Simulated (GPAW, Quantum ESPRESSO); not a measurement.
Consider TiSe2 (P-3m1).

```xyz
3
Lattice="3.5360 0.0000 0.0000 -1.7680 3.0623 0.0000 0.0000 0.0000 6.0040" Properties=species:S:1:pos:R:3 pbc="T T T"
Se    1.7680    1.0208    4.4718
Se    0.0000    2.0415    1.5322
Ti    0.0000    0.0000    0.0000
```

Absorber: atom 3, with 6 Se at 2.55 Å (octahedral, site symmetry -3m). Method: GPAW, PBE, excited-electron core hole (neutral cell), 9-atom cell with 6.0 Å between holes, 5×6×6 k points, dipole transitions, Gaussian full width 0.9 eV up to 4 eV, rising linearly to 3.5 eV at 25 eV.

Q: What does the Ti L₃ edge look like?

Main maxima up to 30 eV above the zero (height): 0.4 eV (6.88), 2.3 eV (4.56) and 8.9 eV (0.60). At an L edge the dipole rule selects empty d (and weakly s) states on the absorber, and the strong line at the onset measures the empty part of its d band. 2p–3d multiplets, which reshape such L edges, aren't in a one-electron spectrum. The total-energy difference is 456.54 eV. Two terms are added: -1.50 eV, since the hole is spin-paired here and a spin-polarised one costs that much less in the free atom (computed apart); −2.13 eV, a third of the tabulated L₂–L₃ splitting, since the scalar-relativistic hole is their mean. The photon energy is then 452.91 eV. The tabulated edge of the element is 453.8 eV. The functional leaves an error of a few eV in such absolute values.

The Ti L₃ spectrum (energy from the lowest empty level; intensity scaled to a mean of 1 over the first 20 eV; polarised curves are means over the symmetry-equivalent atoms):

```tsv
E (eV)	isotropic	ε ⊥ c	ε ∥ c
-2.0	0.00	0.00	0.00
-1.5	0.00	0.00	0.00
-1.0	0.06	0.05	0.06
-0.5	1.13	1.06	1.28
0.0	5.16	4.96	5.56
0.5	6.74	7.11	5.99
1.0	5.02	5.69	3.66
1.5	3.78	3.75	3.85
2.0	4.24	3.82	5.08
2.5	4.17	3.82	4.86
3.0	1.97	1.87	2.15
3.5	0.63	0.62	0.64
4.0	0.16	0.15	0.16
4.5	0.02	0.02	0.02
5.0	0.01	0.01	0.01
5.5	0.05	0.06	0.04
6.0	0.12	0.14	0.09
6.5	0.22	0.24	0.17
7.0	0.32	0.35	0.26
7.5	0.40	0.43	0.34
8.0	0.48	0.51	0.41
8.5	0.56	0.60	0.49
9.0	0.60	0.63	0.55
9.5	0.54	0.54	0.55
10.0	0.46	0.44	0.51
10.5	0.42	0.39	0.48
11.0	0.42	0.40	0.45
11.5	0.42	0.41	0.44
12.0	0.40	0.40	0.41
12.5	0.36	0.37	0.36
13.0	0.32	0.33	0.31
13.5	0.30	0.31	0.27
14.0	0.28	0.30	0.26
14.5	0.29	0.29	0.27
15.0	0.30	0.30	0.30
15.5	0.32	0.32	0.33
16.0	0.35	0.34	0.36
16.5	0.36	0.36	0.38
17.0	0.37	0.37	0.38
17.5	0.37	0.37	0.38
18.0	0.37	0.37	0.36
18.5	0.36	0.36	0.36
19.0	0.36	0.37	0.35
19.5	0.36	0.37	0.36
20.0	0.37	0.37	0.37
20.5	0.36	0.36	0.37
21.0	0.36	0.35	0.36
21.5	0.35	0.34	0.36
22.0	0.34	0.33	0.35
22.5	0.33	0.32	0.34
23.0	0.33	0.32	0.33
23.5	0.33	0.33	0.33
24.0	0.33	0.33	0.33
24.5	0.34	0.34	0.34
25.0	0.34	0.34	0.34
25.5	0.35	0.35	0.35
26.0	0.35	0.35	0.35
26.5	0.35	0.35	0.36
27.0	0.35	0.35	0.36
27.5	0.35	0.35	0.36
28.0	0.35	0.35	0.36
28.5	0.36	0.36	0.36
29.0	0.36	0.36	0.35
29.5	0.36	0.36	0.35
30.0	0.36	0.36	0.35
30.5	0.36	0.37	0.35
31.0	0.36	0.37	0.35
31.5	0.37	0.38	0.34
32.0	0.37	0.38	0.34
```

One-electron theory leaves out the 2p–3d multiplets that shape measured L edges of 3d elements, and the L₂ edge isn't added. The unit cell's mesh shows no gap over 0.35 eV. That is right for a metallic compound; for a small-gap or correlated insulator it would be the fault of the functional or of the assumed magnetic order, and the hole would be screened too well. The holes are only 6.0 Å apart, so the shape is probably not converged with cell size; no larger cell was run here. The structure is a published determination, not relaxed.

Run times and hardware (GPAW, PBE, TiSe2, cutoff 500 eV), all on 4 MPI ranks of Arm Neoverse V1, shared host:

| run | atoms | k-mesh | spectrum's k-mesh | empty bands | core hole | wall time |
| --- | --- | --- | --- | --- | --- | --- |
| SCF | 3 | 8×8×4 | – | – | – | 9.3 s |
| core-level spectrum | 9 | 4×5×5 | 5×6×6 | 134 | XCH | 4.4 min |

[Banner, clock and machine lines of the logs are left out without a mark of their own.]

[Logs are printed without paths, hosts, clocks, repeated set-up lines and the standing remarks that a program may print on its own settings, such as how far it seeks lower states.]

[Hosts, paths, dates, database ids (printed as entryN), source tags and the programs' standing remarks are cut or masked in the printed files.]

[Lists of maxima count a maximum above −3 eV only where it reaches 4 % of the highest in the window and stands out from its surroundings by 2 % of it (1.5 % where it reaches 55 %); shoulders and weaker maxima are passed over, and of the rest the first, up to two pre-edge ones and the few strongest are named.]

[This study's Quantum ESPRESSO runs used version 7.5.]
